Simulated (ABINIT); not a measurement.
An input for ABINIT 10.8.3 (LiBr (Fm-3m)):

```
acell 3*1.0 Angstrom
rprim 
  0.000000000000 2.750650000000 2.750650000000
  2.750650000000 0.000000000000 2.750650000000
  2.750650000000 2.750650000000 0.000000000000
ntypat 2
znucl 3 35
natom 2
typat 1 2
xred 
  0.000000000000 0.000000000000 0.000000000000
  0.500000000000 0.500000000000 0.500000000000
pp_dirpath "pseudos"
pseudos "Li.upf, Br.upf"
ecut 33
ngkpt 4 4 4
nshiftk 1
shiftk 0 0 0
kptopt 1
chksymbreak 0
istwfk *1
occopt 1
irdwfk 1
optdriver 4
nband 141
gwcalctyp 28
ecutsigx 33
symsigma 0
nkptgw 8
kptgw 
  0.0000000000 0.0000000000 0.0000000000
  0.2500000000 0.0000000000 0.0000000000
  0.5000000000 0.0000000000 0.0000000000
  0.2500000000 0.2500000000 0.0000000000
  0.5000000000 0.2500000000 0.0000000000
  -0.2500000000 0.2500000000 0.0000000000
  0.5000000000 0.5000000000 0.0000000000
  -0.2500000000 0.5000000000 0.2500000000
bdgw 
  1 15
  1 15
  1 15
  1 15
  1 15
  1 15
  1 15
  1 15
ecuteps 7
irdscr 1
ppmodel 1
irdqps 1
rhoqpmix 0.3
indata_prefix "in"
outdata_prefix "out"
tmpdata_prefix "tmp"
```

```sh
OMP_NUM_THREADS=1 mpirun -n 8 abinit run.abi > log
```

Q: How long will it take on 8 MPI ranks of AMD EPYC 7R43, shared host, and how much memory?

It took 2.5 min; on shared hardware allow 74 s to 4.9 min. Peak host memory was 2.1 GiB.

[Paths, hosts, dates, memory and timing lines, banners, echoed tables and standing remarks are left out of the program output.]

[Logs are printed without paths, hosts, clocks, repeated set-up lines and the standing remarks that a program may print on its own settings, such as how far it seeks lower states.]

[Runs of the session that timed out or met a known fault of the program may be left out.]

[Hosts, paths, dates, database ids (printed as entryN), source tags and the programs' standing remarks are cut or masked in the printed files.]

[G0W0 gaps are taken among the corrected bands and points alone; a level outside them can change the order at an edge.]

[Where the unnamed code stands beside ABINIT at settings called matched, ABINIT's density can come from a denser mesh and the files from another edition; pairs whose starting gaps differed by over 0.03 eV were left out, so agreement reads better than it is.]
